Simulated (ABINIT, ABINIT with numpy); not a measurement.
# BN (scaled on purpose to 1.04 of the tabulated volume): electron–phonon self-energy of the band edges in ABINIT, part 2 of 2

Aim: the zero-point and thermal shift of the gap of BN (scaled on purpose to 1.04 of the tabulated volume) in non-adiabatic Allen–Heine–Cardona theory.

ABINIT 10.8.3; DFT LDA, scalar-relativistic, plane waves, PseudoDojo norm-conserving pseudopotentials.

So far. Step 3 (Linear response on the coarse mesh): The ε∞ is isotropic, 4.60. Step 6 (The electron–phonon self-energy, k-mesh 8×8×8, fine …): On the mass shell the zero-point shift moves by +176 meV from the mesh before.

**7. The electron–phonon self-energy, k-mesh 16×16×16, fine mesh 16×16×16**

A denser mesh for the sum, with the potentials interpolated from the coarse one.

File eph_q16.abi:

```
# electron-phonon self-energy
optdriver 7
eph_task 4
getddb_filepath "merged_DDB"
getdvdb_filepath "merged_DVDB"
getwfk_filepath "nscf16_14o_WFK"
getpot_filepath "gso_POT"
ddb_ngqpt 4 4 4
eph_ngqpt_fine 16 16 16
eph_stern 1
eph_intmeth 1
zcut 0.01 eV
tmesh 0.0 100.0 9
gw_qprange 0
symsigma 1
eph_frohl_ntheta 12
nfreqsp 241
freqspmax 2.4 eV
prtphdos 0
mixprec 1
boxcutmin 1.1
tolwfr 1.0d-14

# basis, mesh and filling
ecut 42.0
ngkpt 16 16 16
nshiftk 1
shiftk 0.0 0.0 0.0
istwfk *1
occopt 1
nband 14
nstep 100
diemac 9.0
prtebands 0
prtgsr 0

# cell and atoms
acell 3*1.0 Angstrom
rprim 
    -1.836859012 0.0 1.836859012
    0.0 1.836859012 1.836859012
    -1.836859012 1.836859012 0.0
ntypat 2
znucl 5 7
natom 2
typat 1 2
xred 
    0.0 0.0 0.0
    0.75 0.75 0.75
pp_dirpath "./pseudo"
pseudos "B.upf, N.upf"
```

Launch:

```console
$ OMP_NUM_THREADS=1 mpirun -n 5 abinit eph_q16.abi > eph_q16.log
```

Numbers of over 12 decimals in the logs are rounded to 6 here.

Log:

```text
- input  file    -> eph_q16.abi
- output file    -> eph_q16.abo
- root for input  files -> eph_q16i
- root for output files -> eph_q16o

 Symmetries : space group F-4 3 m (#216); Bravais cF (face-center cubic)
================================================================================
 Values of the parameters that define the memory need of the present run
     intxc =       0    ionmov =       0      iscf =       7    lmnmax =       4
     lnmax =       4     mgfft =      16  mpssoang =       2    mqgrid =    3001
[...]
tolwfr      1.00000000E-14
            tmesh      0.00000000E+00  1.00000000E+02  9.00000000E+00
            typat      1  2
           xangst      0.0000000000E+00  0.0000000000E+00  0.0000000000E+00
[...]
xcart      0.0000000000E+00  0.0000000000E+00  0.0000000000E+00
                      -5.2067406969E+00  5.2067406969E+00  5.2067406969E+00
             xred      0.0000000000E+00  0.0000000000E+00  0.0000000000E+00
                       7.5000000000E-01  7.5000000000E-01  7.5000000000E-01
             zcut      3.67493222E-04 Hartree
            znucl        5.00000    7.00000

================================================================================
```

Wall time 19 s (5 MPI ranks of Intel Xeon at 2.80GHz (Skylake/Cascade Lake), shared host); peak memory 0.12 GiB.

Bands 1 to 4 are filled; E_QP and Z are left blank where the level sits near a pole and the linearised equation fails. Self energy, by row:

| T (K) | k1 | k2 | k3 | band | E_KS (eV) | E_QP (eV) | E_QP - E_KS (eV) | Re Sigma(E_KS) (eV) | Im Sigma(E_KS) (eV) | Z | Fan-Migdal (eV) | Debye-Waller (eV) |
| --- | --- | --- | --- | --- | --- | --- | --- | --- | --- | --- | --- | --- |
| 0 | 0 | 0 | 0 | 2 | 7.388 | 7.551 | 0.163 | 0.201 | -0.002 | 0.81 | -2.284 | 2.486 |
| 0 | 0 | 0 | 0 | 3 | 7.388 | 7.551 | 0.163 | 0.201 | -0.002 | 0.81 | -2.284 | 2.486 |
| 0 | 0 | 0 | 0 | 4 | 7.388 | 7.551 | 0.163 | 0.201 | -0.002 | 0.81 | -2.284 | 2.486 |
| 0 | 0 | 0 | 0 | 5 | 15.9 | - | - | -0.246 | -0.274 | - | -1.829 | 1.583 |
| 0 | 0 | 0 | 0 | 6 | 15.9 | - | - | -0.246 | -0.274 | - | -1.829 | 1.583 |
| 0 | 0 | 0 | 0 | 7 | 15.9 | - | - | -0.246 | -0.274 | - | -1.829 | 1.583 |
| 300 | 0 | 0 | 0 | 2 | 7.388 | 7.55 | 0.163 | 0.205 | -0.003 | 0.792 | -2.733 | 2.938 |
| 300 | 0 | 0 | 0 | 3 | 7.388 | 7.55 | 0.163 | 0.205 | -0.003 | 0.792 | -2.733 | 2.938 |
| 300 | 0 | 0 | 0 | 4 | 7.388 | 7.55 | 0.163 | 0.205 | -0.003 | 0.792 | -2.733 | 2.938 |
| 300 | 0 | 0 | 0 | 5 | 15.9 | - | - | -0.26 | -0.294 | - | -2.097 | 1.837 |
| 300 | 0 | 0 | 0 | 6 | 15.9 | - | - | -0.26 | -0.294 | - | -2.097 | 1.837 |
| 300 | 0 | 0 | 0 | 7 | 15.9 | - | - | -0.26 | -0.294 | - | -2.097 | 1.837 |
| 600 | 0 | 0 | 0 | 2 | 7.388 | 7.542 | 0.154 | 0.231 | -0.006 | 0.665 | -4.016 | 4.248 |
| 600 | 0 | 0 | 0 | 3 | 7.388 | 7.542 | 0.154 | 0.231 | -0.006 | 0.665 | -4.016 | 4.248 |
| 600 | 0 | 0 | 0 | 4 | 7.388 | 7.542 | 0.154 | 0.231 | -0.006 | 0.665 | -4.016 | 4.248 |
| 600 | 0 | 0 | 0 | 5 | 15.9 | - | - | -0.34 | -0.395 | - | -2.939 | 2.599 |
| 600 | 0 | 0 | 0 | 6 | 15.9 | - | - | -0.34 | -0.395 | - | -2.939 | 2.599 |
| 600 | 0 | 0 | 0 | 7 | 15.9 | - | - | -0.34 | -0.395 | - | -2.939 | 2.599 |
| 0 | 0.5 | 0.5 | 0 | 3 | 2.689 | - | - | 0.089 | -0.135 | - | -1.614 | 1.703 |
| 0 | 0.5 | 0.5 | 0 | 4 | 2.689 | - | - | 0.089 | -0.135 | - | -1.614 | 1.703 |
| 0 | 0.5 | 0.5 | 0 | 5 | 11.74 | 11.55 | -0.19 | -0.212 | -0.001 | 0.897 | -0.588 | 0.376 |
| 300 | 0.5 | 0.5 | 0 | 3 | 2.689 | - | - | 0.092 | -0.144 | - | -1.915 | 2.007 |
| 300 | 0.5 | 0.5 | 0 | 4 | 2.689 | - | - | 0.092 | -0.144 | - | -1.915 | 2.007 |
| 300 | 0.5 | 0.5 | 0 | 5 | 11.74 | 11.54 | -0.195 | -0.219 | -0.001 | 0.89 | -0.655 | 0.436 |
| 600 | 0.5 | 0.5 | 0 | 3 | 2.689 | - | - | 0.091 | -0.177 | - | -2.799 | 2.89 |
| 600 | 0.5 | 0.5 | 0 | 4 | 2.689 | - | - | 0.091 | -0.177 | - | -2.799 | 2.89 |
| 600 | 0.5 | 0.5 | 0 | 5 | 11.74 | 11.52 | -0.219 | -0.263 | -0.002 | 0.832 | -0.88 | 0.617 |

Non-adiabatic Allen-Heine-Cardona theory, fixed cell. Shift of the fundamental gap, on the mass shell against temperature:

| temperature (K) | shift of the fundamental gap, on the mass shell (meV) |
| --- | --- |
| 0 | -413 |
| 100 | -413 |
| 200 | -416 |
| 300 | -424 |
| 400 | -441 |
| 500 | -464 |
| 600 | -494 |
| 700 | -528 |
| 800 | -565 |

On the mass shell the zero-point shift moves by +40 meV from the mesh before.

**8. Bands for the sum, k-mesh 24×24×24**

The geometry of step 4 again, with the k-mesh changed.

File nscf24_14.abi:

```
# bands on the mesh of the sum
iscf -2
getden_filepath "gso_DEN"
tolwfr 1.0d-16
nbdbuf 4
prtwf 1

# basis, mesh and filling
ecut 42.0
ngkpt 24 24 24
nshiftk 1
shiftk 0.0 0.0 0.0
istwfk *1
occopt 1
nband 18
nstep 100
diemac 9.0
prtebands 0
prtgsr 0

# cell and atoms
acell 3*1.0 Angstrom
rprim 
    -1.836859012 0.0 1.836859012
    0.0 1.836859012 1.836859012
    -1.836859012 1.836859012 0.0
ntypat 2
znucl 5 7
natom 2
typat 1 2
xred 
    0.0 0.0 0.0
    0.75 0.75 0.75
pp_dirpath "./pseudo"
pseudos "B.upf, N.upf"
```

The mesh is denser.

Launch:

```console
$ OMP_NUM_THREADS=1 mpirun -n 5 abinit nscf24_14.abi > nscf24_14.log
```

Log:

```text
- input  file    -> nscf24_14.abi
- output file    -> nscf24_14.abo
- root for input  files -> nscf24_14i
- root for output files -> nscf24_14o

 Symmetries : space group F-4 3 m (#216); Bravais cF (face-center cubic)
================================================================================
 Values of the parameters that define the memory need of the present run
     intxc =       0    ionmov =       0      iscf =      -2    lmnmax =       4
     lnmax =       4     mgfft =      30  mpssoang =       2    mqgrid =    3001
[...]
[...]
                       outvars : Printing only first  50 k-points.
           xangst      0.0000000000E+00  0.0000000000E+00  0.0000000000E+00
[...]
xcart      0.0000000000E+00  0.0000000000E+00  0.0000000000E+00
                      -5.2067406969E+00  5.2067406969E+00  5.2067406969E+00
             xred      0.0000000000E+00  0.0000000000E+00  0.0000000000E+00
                       7.5000000000E-01  7.5000000000E-01  7.5000000000E-01
            znucl        5.00000    7.00000

================================================================================
```

Run time: 48 s. Hardware: 5 MPI ranks; peak memory 0.09 GiB.

**9. The electron–phonon self-energy, k-mesh 24×24×24, fine mesh 24×24×24**

A denser mesh for the sum, with the potentials interpolated from the coarse one.

eph_q24.abi, as its differences from eph_q16.abi of step 7:

```diff
@@ -5,6 +5,6 @@
 getdvdb_filepath "merged_DVDB"
-getwfk_filepath "nscf16_14o_WFK"
+getwfk_filepath "nscf24_14o_WFK"
 getpot_filepath "gso_POT"
 ddb_ngqpt 4 4 4
-eph_ngqpt_fine 16 16 16
+eph_ngqpt_fine 24 24 24
 eph_stern 1
@@ -25,3 +25,3 @@
 ecut 42.0
-ngkpt 16 16 16
+ngkpt 24 24 24
 nshiftk 1
```

Launch:

```console
$ OMP_NUM_THREADS=1 mpirun -n 5 abinit eph_q24.abi > eph_q24.log
```

Log:

```text
- input  file    -> eph_q24.abi
- output file    -> eph_q24.abo
- root for input  files -> eph_q24i
- root for output files -> eph_q24o

 Symmetries : space group F-4 3 m (#216); Bravais cF (face-center cubic)
================================================================================
 Values of the parameters that define the memory need of the present run
     intxc =       0    ionmov =       0      iscf =       7    lmnmax =       4
     lnmax =       4     mgfft =      16  mpssoang =       2    mqgrid =    3001
[...]
tolwfr      1.00000000E-14
            tmesh      0.00000000E+00  1.00000000E+02  9.00000000E+00
            typat      1  2
           xangst      0.0000000000E+00  0.0000000000E+00  0.0000000000E+00
[...]
xcart      0.0000000000E+00  0.0000000000E+00  0.0000000000E+00
                      -5.2067406969E+00  5.2067406969E+00  5.2067406969E+00
             xred      0.0000000000E+00  0.0000000000E+00  0.0000000000E+00
                       7.5000000000E-01  7.5000000000E-01  7.5000000000E-01
             zcut      3.67493222E-04 Hartree
            znucl        5.00000    7.00000

================================================================================
```

The job ended after 54 s (5 MPI ranks; peak memory 0.19 GiB).

Bands 1 to 4 are filled; E_QP and Z are left blank where the level sits near a pole and the linearised equation fails. Self energy, by row:

| T (K) | k1 | k2 | k3 | band | E_KS (eV) | E_QP (eV) | E_QP - E_KS (eV) | Re Sigma(E_KS) (eV) | Im Sigma(E_KS) (eV) | Z | Fan-Migdal (eV) | Debye-Waller (eV) |
| --- | --- | --- | --- | --- | --- | --- | --- | --- | --- | --- | --- | --- |
| 0 | 0 | 0 | 0 | 2 | 7.388 | 7.543 | 0.155 | 0.2 | -0.003 | 0.778 | -2.29 | 2.489 |
| 0 | 0 | 0 | 0 | 3 | 7.388 | 7.543 | 0.155 | 0.2 | -0.003 | 0.778 | -2.29 | 2.489 |
| 0 | 0 | 0 | 0 | 4 | 7.388 | 7.543 | 0.155 | 0.2 | -0.003 | 0.778 | -2.29 | 2.489 |
| 0 | 0 | 0 | 0 | 5 | 15.9 | - | - | -0.307 | -0.271 | - | -1.893 | 1.585 |
| 0 | 0 | 0 | 0 | 6 | 15.9 | - | - | -0.307 | -0.271 | - | -1.893 | 1.585 |
| 0 | 0 | 0 | 0 | 7 | 15.9 | - | - | -0.307 | -0.271 | - | -1.893 | 1.585 |
| 300 | 0 | 0 | 0 | 2 | 7.388 | 7.547 | 0.159 | 0.205 | -0.004 | 0.776 | -2.763 | 2.968 |
| 300 | 0 | 0 | 0 | 3 | 7.388 | 7.547 | 0.159 | 0.205 | -0.004 | 0.776 | -2.763 | 2.968 |
| 300 | 0 | 0 | 0 | 4 | 7.388 | 7.547 | 0.159 | 0.205 | -0.004 | 0.776 | -2.763 | 2.968 |
| 300 | 0 | 0 | 0 | 5 | 15.9 | - | - | -0.321 | -0.29 | - | -2.174 | 1.853 |
| 300 | 0 | 0 | 0 | 6 | 15.9 | - | - | -0.321 | -0.29 | - | -2.174 | 1.853 |
| 300 | 0 | 0 | 0 | 7 | 15.9 | - | - | -0.321 | -0.29 | - | -2.174 | 1.853 |
| 600 | 0 | 0 | 0 | 2 | 7.388 | 7.604 | 0.217 | 0.24 | -0.017 | 0.902 | -4.066 | 4.306 |
| 600 | 0 | 0 | 0 | 3 | 7.388 | 7.604 | 0.217 | 0.24 | -0.017 | 0.902 | -4.066 | 4.306 |
| 600 | 0 | 0 | 0 | 4 | 7.388 | 7.604 | 0.217 | 0.24 | -0.017 | 0.902 | -4.066 | 4.306 |
| 600 | 0 | 0 | 0 | 5 | 15.9 | - | - | -0.391 | -0.374 | - | -3.022 | 2.631 |
| 600 | 0 | 0 | 0 | 6 | 15.9 | - | - | -0.391 | -0.374 | - | -3.022 | 2.631 |
| 600 | 0 | 0 | 0 | 7 | 15.9 | - | - | -0.391 | -0.374 | - | -3.022 | 2.631 |
| 0 | 0.5 | 0.5 | 0 | 3 | 2.689 | - | - | 0.09 | -0.215 | - | -1.616 | 1.706 |
| 0 | 0.5 | 0.5 | 0 | 4 | 2.689 | - | - | 0.09 | -0.215 | - | -1.616 | 1.706 |
| 0 | 0.5 | 0.5 | 0 | 5 | 11.74 | 11.56 | -0.182 | -0.209 | -0.001 | 0.871 | -0.585 | 0.376 |
| 300 | 0.5 | 0.5 | 0 | 3 | 2.689 | - | - | 0.092 | -0.225 | - | -1.934 | 2.026 |
| 300 | 0.5 | 0.5 | 0 | 4 | 2.689 | - | - | 0.092 | -0.225 | - | -1.934 | 2.026 |
| 300 | 0.5 | 0.5 | 0 | 5 | 11.74 | 11.55 | -0.193 | -0.215 | -0.002 | 0.898 | -0.655 | 0.44 |
| 600 | 0.5 | 0.5 | 0 | 3 | 2.689 | - | - | 0.091 | -0.273 | - | -2.838 | 2.929 |
| 600 | 0.5 | 0.5 | 0 | 4 | 2.689 | - | - | 0.091 | -0.273 | - | -2.838 | 2.929 |
| 600 | 0.5 | 0.5 | 0 | 5 | 11.74 | - | - | -0.252 | -0.019 | - | -0.876 | 0.625 |

Non-adiabatic Allen-Heine-Cardona theory, fixed cell. Table of shift of the fundamental gap, on the mass shell by temperature:

| temperature (K) | shift of the fundamental gap, on the mass shell (meV) |
| --- | --- |
| 0 | -409 |
| 100 | -409 |
| 200 | -411 |
| 300 | -420 |
| 400 | -437 |
| 500 | -462 |
| 600 | -492 |
| 700 | -526 |
| 800 | -563 |

On the mass shell the zero-point shift moves by +4 meV from the mesh before.

**10. Self-energy on 24×24×24, no Fröhlich term, k-mesh 24×24×24, fine mesh 24×24×24**

eph_q24-nofrohl.abi, as its differences from eph_q24.abi of step 9:

```diff
@@ -15,3 +15,3 @@
 symsigma 1
-eph_frohl_ntheta 12
+eph_frohl_ntheta 0
 nfreqsp 241
```

Launch:

```console
$ OMP_NUM_THREADS=1 mpirun -n 5 abinit eph_q24-nofrohl.abi > eph_q24-nofrohl.log
```

Log:

```text
- input  file    -> eph_q24-nofrohl.abi
- output file    -> eph_q24-nofrohl.abo
- root for input  files -> eph_q24-nofrohli
- root for output files -> eph_q24-nofrohlo

 Symmetries : space group F-4 3 m (#216); Bravais cF (face-center cubic)
================================================================================
 Values of the parameters that define the memory need of the present run
     intxc =       0    ionmov =       0      iscf =       7    lmnmax =       4
     lnmax =       4     mgfft =      16  mpssoang =       2    mqgrid =    3001
[...]
tolwfr      1.00000000E-14
            tmesh      0.00000000E+00  1.00000000E+02  9.00000000E+00
            typat      1  2
           xangst      0.0000000000E+00  0.0000000000E+00  0.0000000000E+00
[...]
xcart      0.0000000000E+00  0.0000000000E+00  0.0000000000E+00
                      -5.2067406969E+00  5.2067406969E+00  5.2067406969E+00
             xred      0.0000000000E+00  0.0000000000E+00  0.0000000000E+00
                       7.5000000000E-01  7.5000000000E-01  7.5000000000E-01
             zcut      3.67493222E-04 Hartree
            znucl        5.00000    7.00000

================================================================================
```

It took 47 s on 5 MPI ranks; peak memory 0.19 GiB.

This step gave:

| Property | Result |
| --- | --- |
| zero-point shift, linearised | -296 meV |
| zero-point shift on the mass shell | -359 meV |
| valence shift | 175 meV, on the mass shell, 0 K |
| conduction shift | -184 meV, on the mass shell, 0 K |
| gap shift at 300 K | -371 meV |

Bands 1 to 4 are filled; E_QP and Z are left blank where the level sits near a pole and the linearised equation fails. Self energy, by row:

| T (K) | k1 | k2 | k3 | band | E_KS (eV) | E_QP (eV) | E_QP - E_KS (eV) | Re Sigma(E_KS) (eV) | Im Sigma(E_KS) (eV) | Z | Fan-Migdal (eV) | Debye-Waller (eV) |
| --- | --- | --- | --- | --- | --- | --- | --- | --- | --- | --- | --- | --- |
| 0 | 0 | 0 | 0 | 2 | 7.388 | 7.524 | 0.136 | 0.175 | -0.003 | 0.778 | -2.314 | 2.489 |
| 0 | 0 | 0 | 0 | 3 | 7.388 | 7.524 | 0.136 | 0.175 | -0.003 | 0.778 | -2.314 | 2.489 |
| 0 | 0 | 0 | 0 | 4 | 7.388 | 7.524 | 0.136 | 0.175 | -0.003 | 0.778 | -2.314 | 2.489 |
| 0 | 0 | 0 | 0 | 5 | 15.9 | - | - | -0.283 | -0.271 | - | -1.868 | 1.585 |
| 0 | 0 | 0 | 0 | 6 | 15.9 | - | - | -0.283 | -0.271 | - | -1.868 | 1.585 |
| 0 | 0 | 0 | 0 | 7 | 15.9 | - | - | -0.283 | -0.271 | - | -1.868 | 1.585 |
| 300 | 0 | 0 | 0 | 2 | 7.388 | 7.528 | 0.14 | 0.18 | -0.004 | 0.776 | -2.787 | 2.968 |
| 300 | 0 | 0 | 0 | 3 | 7.388 | 7.528 | 0.14 | 0.18 | -0.004 | 0.776 | -2.787 | 2.968 |
| 300 | 0 | 0 | 0 | 4 | 7.388 | 7.528 | 0.14 | 0.18 | -0.004 | 0.776 | -2.787 | 2.968 |
| 300 | 0 | 0 | 0 | 5 | 15.9 | - | - | -0.297 | -0.29 | - | -2.15 | 1.853 |
| 300 | 0 | 0 | 0 | 6 | 15.9 | - | - | -0.297 | -0.29 | - | -2.15 | 1.853 |
| 300 | 0 | 0 | 0 | 7 | 15.9 | - | - | -0.297 | -0.29 | - | -2.15 | 1.853 |
| 600 | 0 | 0 | 0 | 2 | 7.388 | 7.582 | 0.194 | 0.216 | -0.017 | 0.902 | -4.09 | 4.306 |
| 600 | 0 | 0 | 0 | 3 | 7.388 | 7.582 | 0.194 | 0.216 | -0.017 | 0.902 | -4.09 | 4.306 |
| 600 | 0 | 0 | 0 | 4 | 7.388 | 7.582 | 0.194 | 0.216 | -0.017 | 0.902 | -4.09 | 4.306 |
| 600 | 0 | 0 | 0 | 5 | 15.9 | - | - | -0.366 | -0.374 | - | -2.997 | 2.631 |
| 600 | 0 | 0 | 0 | 6 | 15.9 | - | - | -0.366 | -0.374 | - | -2.997 | 2.631 |
| 600 | 0 | 0 | 0 | 7 | 15.9 | - | - | -0.366 | -0.374 | - | -2.997 | 2.631 |
| 0 | 0.5 | 0.5 | 0 | 3 | 2.689 | - | - | 0.065 | -0.215 | - | -1.641 | 1.706 |
| 0 | 0.5 | 0.5 | 0 | 4 | 2.689 | - | - | 0.065 | -0.215 | - | -1.641 | 1.706 |
| 0 | 0.5 | 0.5 | 0 | 5 | 11.74 | 11.58 | -0.16 | -0.184 | -0.001 | 0.871 | -0.56 | 0.376 |
| 300 | 0.5 | 0.5 | 0 | 3 | 2.689 | - | - | 0.068 | -0.225 | - | -1.959 | 2.026 |
| 300 | 0.5 | 0.5 | 0 | 4 | 2.689 | - | - | 0.068 | -0.225 | - | -1.959 | 2.026 |
| 300 | 0.5 | 0.5 | 0 | 5 | 11.74 | 11.57 | -0.171 | -0.191 | -0.002 | 0.898 | -0.631 | 0.44 |
| 600 | 0.5 | 0.5 | 0 | 3 | 2.689 | - | - | 0.066 | -0.273 | - | -2.863 | 2.929 |
| 600 | 0.5 | 0.5 | 0 | 4 | 2.689 | - | - | 0.066 | -0.273 | - | -2.863 | 2.929 |
| 600 | 0.5 | 0.5 | 0 | 5 | 11.74 | - | - | -0.227 | -0.019 | - | -0.851 | 0.625 |

Non-adiabatic Allen-Heine-Cardona theory, fixed cell. Table of shift of the fundamental gap, on the mass shell by temperature:

| temperature (K) | shift of the fundamental gap, on the mass shell (meV) |
| --- | --- |
| 0 | -359 |
| 100 | -359 |
| 200 | -362 |
| 300 | -371 |
| 400 | -388 |
| 500 | -412 |
| 600 | -443 |
| 700 | -476 |
| 800 | -513 |

This run: without the analytic Froehlich term at the zone centre.

Side by side:

| quantity | this run | reference run on the same mesh | difference |
| --- | --- | --- | --- |
| zero-point shift on the mass shell (meV) | -359 | -409 | 50 |
| valence shift (meV, on the mass shell, 0 K) | 175 | 200 | -25 |
| conduction shift (meV, on the mass shell, 0 K) | -184 | -209 | 25 |
| gap shift at 300 K (meV) | -371 | -420 | 49 |

The two runs differ clearly in the valence shift: 175 meV, on the mass shell, 0 K against 200 meV, on the mass shell, 0 K.

**11. Convergence with the mesh**

This step: DFT LDA, scalar-relativistic, plane waves, PseudoDojo norm-conserving pseudopotentials (ABINIT with numpy post-processing).

Hardware: a CPU of Intel Xeon at 2.80GHz (Skylake/Cascade Lake), shared host.

Fundamental gap on each mesh; potentials interpolated from the coarse mesh. Series, by row:

| mesh of the sum | Kohn-Sham gap (eV) | zero-point shift, linearised quasiparticle equation (meV) | zero-point shift on the mass shell (meV) | the same without the Froehlich term at the zone centre (meV) | shift at 300 K on the mass shell (meV) | CPU time with the phonons (s) |
| --- | --- | --- | --- | --- | --- | --- |
| 4x4x4 | 4.352 | -392 | -629 | -385 | -636 | 3429 |
| 8x8x8 | 4.352 | -390 | -453 | -312 | -464 | 3455 |
| 16x16x16 | 4.352 | -353 | -413 | -340 | -424 | 3573 |
| 24x24x24 | 4.352 | -337 | -409 | -359 | -420 | 3892 |

**12. Outcome**

```yaml
kohn_sham_gap: 4.35 eV
zero_point_shift_of_the_gap_4x4x4_wavevectors: -629 meV on the mass shell, -392 meV linearised
zero_point_shift_of_the_gap_8x8x8_wavevectors: -453 meV on the mass shell, -390 meV linearised
zero_point_shift_of_the_gap_16x16x16_wavevectors: -413 meV on the mass shell, -353 meV linearised
zero_point_shift_of_the_gap_24x24x24_wavevectors: -409 meV on the mass shell, -337 meV linearised
shift_at_300_k_densest_mesh: -420 meV
```

What this shows: Zero-point motion shifts the gap of BN (scaled on purpose to 1.04 of the tabulated volume) by -409 meV on the densest mesh, 9 % of the Kohn–Sham gap, and heating to 300 K adds -11 meV. The cell is of space group F-43m, at a pressure of -27 GPa at this level. On the densest mesh the valence top moves by +200 meV and the conduction bottom by -209 meV at 0 K. The last refinement of the mesh changed the shift by +4 meV, which is small against the shift. The Fröhlich pole makes the plain sum converge as a + b/N at large N. The last two meshes, N = 16 and 24, extrapolate to a = -397 meV, against -409 meV with the analytic term on the densest mesh; coarser meshes do not yet follow the law. Without the analytic Fröhlich term at the zone centre the densest mesh gives -359 meV against -409 meV with it. The difference is the size of the analytic term on this mesh. Thermal expansion and anharmonic terms are left out, and cutoffs and meshes are modest. On the mass shell means the self-energy taken at the Kohn–Sham level; linearised means that value times the weight Z.

[Launcher and loader lines and one remark on files are left out of these logs.]

[Logs are printed without paths, hosts, clocks, repeated set-up lines and the standing remarks that a program may print on its own settings, such as how far it seeks lower states.]

[Hosts, paths, dates, database ids (printed as entryN), source tags and the programs' standing remarks are cut or masked in the printed files.]
